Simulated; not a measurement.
# CdS (P6_3mc): V_S, q = +1, part 2 of 3

One charge state (+1) of a vacancy in CdS (P6_3mc), run in a cell of 72 host atoms with 1 S taken out.

Plane-wave PAW DFT, r2SCAN and PBEsol; relaxation and single points of a defect supercell at fixed charge in a uniform background.

So far: Set-up; Geometry, r2SCAN.

## Step 3: Levels and charges at this geometry

Level of this step: plane-wave PAW DFT, r2SCAN; single point of a charged defect supercell on the structure relaxed with r2SCAN; PAW set soft_1.

The relaxed structure is kept and the sampling changed to a 2×2×2 shifted mesh. This run also reports how far each state near the gap is spread, and the spin density at the nuclei.

The sampling is now a 2×2×2 shifted mesh.

qp1_M1.point/input.yaml

```yaml
crystal:
  checkpoint: "../qp1_M1.relax.run"
  host: checkpoint
total_charge: 1
basis:
  ecutwfc: 500
  xc_grid: 2
hamiltonian:
  xc: r2scan
  pseudopotentials: { kind: paw, paw: { folder: soft_1 } }
kpoints:
  mp_grid: { grid: [2, 2, 2], shift: [0.5, 0.5, 0.5] }
magnetization:
  spin_polarized: true
  initial_magnetization: 1
  spin_locking: { lock_magnetization: hard }
scf:
  occupations: { method: fermi_dirac, width: 0.01 }
  max_iter: 60
output:
  forces: true
  eigenvalues: true
  charged_corrections:
    epsilon: [6.29, 6.29, 6.38]
    static_epsilon: [9.82, 9.82, 10.49]
    defect_position: [0.555556, 0.444444, 0.438447]
  eigenstates: { localisation: true }
  populations: true
  efg: {}
  band_densities: [{ bands: [v1, v1] }, { bands: [c1, c1] }]
  write_density: true
  write_potential: true
  volumetric_format: npy
  elf: true
checkpoint:
  read: "../qp1_M1.relax.run"
  write: "../qp1_M1.point.run"
  compress: false
  write_wavefunctions: false
  write_every: 100000
```

Started as:

```
> dft run input.yaml --threads 6 --pin off --max-ram 37683MiB --backend cuda --events-out ev --progress --plain --runs-dir out
```

Numbers of over 12 decimals in the logs are rounded to 6 here.

Log:

```text
[...]
crystal.checkpoint: the structure is that of <dir>, a `relax` run, at its step 11: its result, under r2scan at a charge of 1 e; 71 atoms read, 0 with a starting moment; crystal.structure_sha256 for this input is
Cd: output.efg is read without spin–orbit coupling, which moves field gradients at and beside such atoms by some per cent and up to a factor of two; PAW files take it under magnetization.noncollinear and magnetization.spin_orbit
[...]
concurrent solve slots: 4 of 6 are kept, ahead of what memory takes: no pass of the eigensolver takes more rounds on 4
[...]
GPU FFT provider: cuFFT
GPU libraries: cuBLAS 13.8.2, cuFFT 12.4.0, cuSOLVER 12.3.4
Crystal: 71 atoms, lattice volume = 1829.072 Å³
Basis set: ecut = 500 eV, 46549 PW (Γ), exchange–correlation on 192×192×200 points (8 copies of the dense FFT grid, shifted against one another)
Bands: 558, of which v1, the nominal top of the filled ones, is band 465 counted from 1 (464 counted from 0)
Symmetry: 1 space group operations
[...]
k-points: 4 of 8 (time reversal used)
[...]
Stability of the state it starts from, as read at its close in the collinear treatment: not read, because the mixer in use, unlike msr1, does not test its closes by its own steps (another_mixer); its run was given moments
Starting moments: Σ|m| = 1 μB on 71 of 71 sites; this step starts from the density that it was given
[...]
GPU buffer pool allocated for 921600 grid points (all kernels)
[...]
SCF iter  10: F=-329422.338207 eV  HF=-329422.338207 eV  |F-HF|=1.59e-8  |Δ(HF+E_count)|=   2.10e-9  Δρ=5.50e-7 (↑5.50e-7 ↓5.48e-7)  dr2=2.35e-8  dr2_τ=2.13e-10  dr2_m=3.61e-10  M=1.000 μB ∫|m|=1.093 μB  ethr=8.85e-12  ⟨swp⟩=10.0  Hψ=29757  notcnv=0
SCF 1 converged in 10 iterations: F = -329422.338207 eV  dr2 = 2.35e-8
[...]
this state was not tested for a lower state beside it, because the mixer in use, unlike msr1, does not test its closes by its own steps (another_mixer; see scf.mixing.algorithm and scf.lower_state_search)
SCF converged after 10 iterations
Magnetization: 1.0000 μB (465.0000 up, 464.0000 down)
Absolute magnetization: 1.1069 μB (∫|ρ↑−ρ↓|, with the PAW one-centre terms)
[...]
Per-site moments (μB) at R_I (Å): [(-5.245726466266204e-5, 1.043273), (0.00010113, 1.046535), (0.00926733, 1.018754), [... 68 left out ...]
Free energy (F): -329422.338207 eV
[...]
Internal energy: -329422.338207 eV  (E = F + TS)
E sigma→0 (E₀):  -329422.338207 eV
Fermi energy:    7.378134 (↑ 7.765959, ↓ 6.912065) eV
[...]
--- Forces (eV/Å), atoms counted from 1 ---
  atom   1  Cd    -0.01952754     0.01147167     0.00941645
  atom   2  Cd     0.01953133    -0.01529071     0.01306591
  [... 8 atoms left out ...]
  atom  11  S      0.00833569     0.01060485    -0.01284053
  [... 16 atoms left out ...]
  atom  28  S      0.01055394    -0.00935568    -0.01214560
  [... 1 atom left out ...]
  atom  30  Cd     0.00442131     0.01023790    -0.00543153
  [... 2 atoms left out ...]
  atom  33  Cd    -0.01009978     0.00226342    -0.01300339
  [... 3 atoms left out ...]
  atom  37  Cd    -0.01945805     0.00944622     0.01979103
  [... 1 atom left out ...]
  atom  39  S      0.01614955    -0.00987226    -0.02852234
  [... 2 atoms left out ...]
  atom  42  S     -0.00273426    -0.01030469    -0.00740525
  [... 16 atoms left out ...]
  atom  59  S      0.01384177    -0.00040124    -0.01391167
  [... 1 atom left out ...]
  atom  61  Cd    -0.00344787    -0.01008856    -0.00542224
  [... 1 atom left out ...]
  atom  63  S      0.02417869    -0.00273586    -0.00898835
  [... 8 atoms left out ...]
  max |Σ_I F_I| component: 2.14e-3 eV/Å
--- PAW observables at the nuclei: V_zz in 10²¹ V/m², potentials from the cell's mean, atoms counted from 1 ---
  [... 20 lines on atoms farther from the defect left out ...]
  atom  11  S  V_zz =    +2.066369   η = 0.5556   by run symmetry: allowed
            electrostatic potential = -1632.759413 V   contact ρ = 19867.544253 e/Å³   contact ρ_s (e/Å³): all electrons +0.341210, valence +0.329072
  [... 32 lines on atoms farther from the defect left out ...]
  atom  28  S  V_zz =    +2.071346   η = 0.3980   by run symmetry: allowed
[...]
atom  30  Cd V_zz =   +26.161833   η = 0.0407   by run symmetry: allowed
[...]
atom  33  Cd V_zz =   +11.283156   η = 0.3227   by run symmetry: allowed
[...]
atom  37  Cd V_zz =    +8.100127   η = 0.5097   by run symmetry: allowed
[...]
atom  39  S  V_zz =    +2.010192   η = 0.0921   by run symmetry: allowed
[...]
atom  42  S  V_zz =    +2.057248   η = 0.5385   by run symmetry: allowed
[...]
atom  59  S  V_zz =    +2.077557   η = 0.4034   by run symmetry: allowed
[...]
atom  61  Cd V_zz =   +26.086407   η = 0.0428   by run symmetry: allowed
[...]
atom  63  S  V_zz =    +2.350964   η = 0.3580   by run symmetry: allowed
[...]
F Makov-Payne    = n/a  (the rows are of the electrons' constant alone; dft place-levels tells what screens the charge)
[...]
--- Band table (eV; the first three rows and the last of 8) ---
[...]
[... further k-points left out ...]
--- Löwdin populations: 71 sites ---
  site symbol       q [e]    m [muB]
     0     Cd     18.6966    -0.0002
     1     Cd     18.6984     0.0001
  [... 8 atoms left out ...]
    10      S      7.1061     0.0436
  [... 16 atoms left out ...]
    27      S      7.1021     0.0278
  [... 1 atom left out ...]
    29     Cd     18.7604     0.0175
  [... 2 atoms left out ...]
    32     Cd     18.8689     0.1674
  [... 3 atoms left out ...]
    36     Cd     18.9057     0.2179
  [... 1 atom left out ...]
    38      S      7.0995     0.0283
  [... 2 atoms left out ...]
    41      S      7.1060     0.0438
  [... 16 atoms left out ...]
    58      S      7.1021     0.0279
  [... 1 atom left out ...]
    60     Cd     18.7607     0.0179
  [... 1 atom left out ...]
    62      S      7.1000     0.0063
  [... 8 atoms left out ...]
  spilling = 0.007164 (of n_electrons = 929.000000)
--- Band densities, each state counted as filled ---
  window                                       electrons  max residual (eV)  cut levels
  bands: [v1, v1]                    1.000000 + 1.000000             4.5e-4           0
  bands: [c1, c1]                    1.000000 + 1.000000             3.1e-4           0
```

Run time: 49 s. Hardware: 1 × NVIDIA H100 80GB HBM3 with 6 threads of AMD EPYC 7R13 (Zen 3), shared host; peak memory 5.9 GiB; 3.4 min of CPU time.

Under r2SCAN at a 2×2×2 shifted mesh the largest force component on this structure is 0.03 eV/Å.

States next to the filling edge at the first k-point, on the run's own zero (eigenstates.tsv). The participation number counts the atoms that a state is spread over, of 71; bands count from 0.

```tsv
spin	band	energy (eV)	occupation	participation	largest share on	share
down	458	5.726	1.00	41.0	S71	0.05
down	459	5.781	1.00	43.3	S15	0.05
down	460	5.801	1.00	41.6	S62	0.05
down	461	5.828	1.00	42.0	S43	0.04
down	462	5.948	1.00	45.4	S67	0.04
down	463	5.999	1.00	42.3	S23	0.05
down	464	7.846	0.00	8.2	Cd37	0.25
down	465	8.902	0.00	57.4	Cd61	0.05
down	466	9.222	0.00	32.2	Cd30	0.11
down	467	9.331	0.00	35.4	Cd33	0.08
down	468	9.631	0.00	23.7	Cd61	0.15
up	459	5.774	1.00	43.4	S15	0.05
up	460	5.795	1.00	41.1	S62	0.06
up	461	5.822	1.00	42.1	S43	0.04
up	462	5.942	1.00	45.0	S67	0.04
up	463	5.992	1.00	41.5	S23	0.05
up	464	7.050	1.00	7.3	Cd37	0.27
up	465	8.847	0.00	56.9	Cd61	0.05
up	466	9.134	0.00	25.1	Cd37	0.11
up	467	9.238	0.00	24.8	Cd30	0.13
up	468	9.549	0.00	24.9	Cd61	0.14
up	469	9.726	0.00	55.3	Cd2	0.04
```

Under r2SCAN at the first k-point of a 2×2×2 shifted mesh, the highest filled state is spin up, spread over 7 of 71 atoms, and the lowest empty one, 0.80 eV above it, is spin down, spread over 8 of 71 atoms.

Löwdin populations of the atoms near the centre, and their excess over far atoms of the same element, which can also hold differences between inequivalent host sites (the log counts sites from 0):

```tsv
atom	distance from the centre (Å)	electrons	excess
Cd37	2.31	18.906	0.206
Cd33	2.40	18.869	0.169
Cd61	3.00	18.761	0.061
Cd30	3.01	18.760	0.060
S39	3.99	7.100	-0.008
S59	4.03	7.102	-0.005
S28	4.03	7.102	-0.005
S42	4.12	7.106	-0.001
```

The largest moments in the atoms' spheres: Cd37 0.05, Cd33 0.04, S35 0.03, S42 0.03, S11 0.03, S59 0.02 μB.

Contact couplings A = (2/3) μ0 ge μB gN μN ρs / (2S h), for each element's most abundant magnetic isotope:

```tsv
atom	isotope	distance from the centre (Å)	contact spin density (e/Å³)	A (MHz)
Cd37	111Cd	2.31	11.8	-1660.1
Cd33	111Cd	2.40	7.83	-1104.5
Cd14	111Cd	6.35	0.483	-68.2
Cd45	111Cd	6.35	0.480	-67.7
Cd34	111Cd	6.42	0.329	-46.4
Cd57	111Cd	6.33	0.217	-30.6
Cd26	111Cd	6.34	0.216	-30.5
Cd22	111Cd	6.41	0.198	-27.9
Cd61	111Cd	3.00	0.164	-23.1
Cd30	111Cd	3.01	0.155	-21.9
```

Spin density in the ac plane at fractional y = 0.444, through the centre, with atoms of Cd and S within 0.45 Å of it.

Ten even steps from '0' (-0.69 × 1e-2 e/Å³) to '9' (4.14 × 1e-2 e/Å³), each cell a mean:
```
11111111111111111111111111111111111
11111111111111111111111111111111111
11111111111111111111111111111111111
11111111111111111111111111111111111
11111111111111111111111111111111111
11111111111111111111111111111111111
11111111111111111111111111111111111
11111111111111111111111111111111111
11111111111111111111111111111111111
11111111111111111111111111111111111
11111111111111233322211111111111111
11111111121113566544322211111111111
11122221242124689875432221111111111
11122342253113689987543221111211221
11112221232112479998753221111111111
11111111111112357998764211111111111
11111111111111235433353211111111111
11111111111111112224122111111111111
11111111111111111100011111111111111
11111111111111111111111111111111111
11111111111111111111111111111111111
11111111111111111111111111111111111
11111111111111111111111111111111111
11111111111111111111111111111111111
```
Columns run along a (12.5 Å), rows up along c (13.5 Å). Atoms in or near the plane, at fractional coordinates: Cd at (0.22, 0.25), S at (0.22, 0.44), Cd at (0.23, 0.75), S at (0.22, 0.94), Cd at (0.55, 0.26), Cd at (0.55, 0.75), S at (0.55, 0.94), Cd at (0.89, 0.25), S at (0.89, 0.44), Cd at (0.89, 0.75), S at (0.89, 0.94).

ELF in the ac plane at fractional y = 0.444, through the centre, with atoms of Cd and S within 0.45 Å of it. It is the smooth field of the valence electrons, not physical close to the nuclei.

Ten even steps from '0' (0.02) to '9' (0.92), each cell a mean:
```
21114885588511126974697311138953797
31026961069620137840288510158821487
20015888788520026888887410147888886
00001355553200002344443100012344332
00000122321100001223321000001233321
13321247853112211369742124311379731
46752246752146641257531267631356531
57764123321367763122211477752122212
45653101101356653101001456531000002
12211000000123321000000122210000000
01110122221001111000000001111123210
11111478875211211233200001114678863
21113886588511222356530001147964797
41015871059721123577741000258830388
30014788788521124555432000147888887
00001345554200012222211000012445542
00001123321000012345421111001233211
13321358842123212489631244312478631
46641247742256631345421477631367521
57763123321367652112112577741123212
45552101101245531000001455531001002
12210000000012110000000111100000000
01100122221001100123211011101233310
11111577875211113688874111114788873
```
Columns run along a (12.5 Å), rows up along c (13.5 Å). Atoms in or near the plane, at fractional coordinates: Cd at (0.22, 0.25), S at (0.22, 0.44), Cd at (0.23, 0.75), S at (0.22, 0.94), Cd at (0.55, 0.26), Cd at (0.55, 0.75), S at (0.55, 0.94), Cd at (0.89, 0.25), S at (0.89, 0.44), Cd at (0.89, 0.75), S at (0.89, 0.94).

Electrostatic potential energy in the ac plane at fractional y = 0.444, through the centre, with atoms of Cd and S within 0.45 Å of it. With pseudopotentials it is smooth inside the atoms' cores, unlike the true potential.

Values in eV, 13 rows by 16 columns, each cell a mean:
```
  8   8  -2 -26 -14   8   8   5 -24 -23   6   8   8 -16 -27  -2
 11  11   6 -11  -1  11  11   9  -6  -6   9  11  11   1  -9   7
 10  11   3 -12  -5   9  11   6 -11 -11   6  11   9  -5 -15  -1
  9   9  -2 -22 -14   7   9   3 -19 -18   4   9   8 -10 -21  -5
 10  10   9   5   7  10   9  10   7   7  10  10  10   9   7  10
 10   9  11  11  11  10   9  10  11  11  11  10  10  11  11  11
  7   6   5 -11  -2   7   4   7  11  11  10   9   9  -1 -12   4
 10  10   0 -25 -15   8   8   9  11  11  11  11  10 -11 -26  -4
 11  11   7  -1   5  10  11   7  -2   1   9  11  11   5   0   8
 10  10  -7 -24 -13   8  10  -2 -23 -19   5  10   8 -14 -24  -5
  9   9   3  -9  -1   9   9   7  -2   0   9   9   9  -2  -9   4
 11  11  11  10  11  11  11  11  11  11  11  10  11  11  10  11
  8   8  10   8   9   9   7   9   8   8   9   7   8   8   6  10
```
Columns run along a (12.5 Å; values clipped at the 3rd and 97th percentile), rows up along c (13.5 Å). Atoms in or near the plane, at fractional coordinates: Cd at (0.22, 0.25), S at (0.22, 0.44), Cd at (0.23, 0.75), S at (0.22, 0.94), Cd at (0.55, 0.26), Cd at (0.55, 0.75), S at (0.55, 0.94), Cd at (0.89, 0.25), S at (0.89, 0.44), Cd at (0.89, 0.75), S at (0.89, 0.94).

(Part 2 of 3 ends here.)

[Logs are printed without paths, hosts, clocks, repeated set-up lines and the standing remarks that a program may print on its own settings, such as how far it seeks lower states.]

[Hosts, paths, dates, database ids (printed as entryN), source tags and the programs' standing remarks are cut or masked in the printed files.]

[A defect's name tells the site on which it was built; relaxed atoms can leave that site.]

[For some hosts the program warned that the k-mesh of the response run may be too coarse for force constants and the static dielectric constant; such warnings are not shown here.]
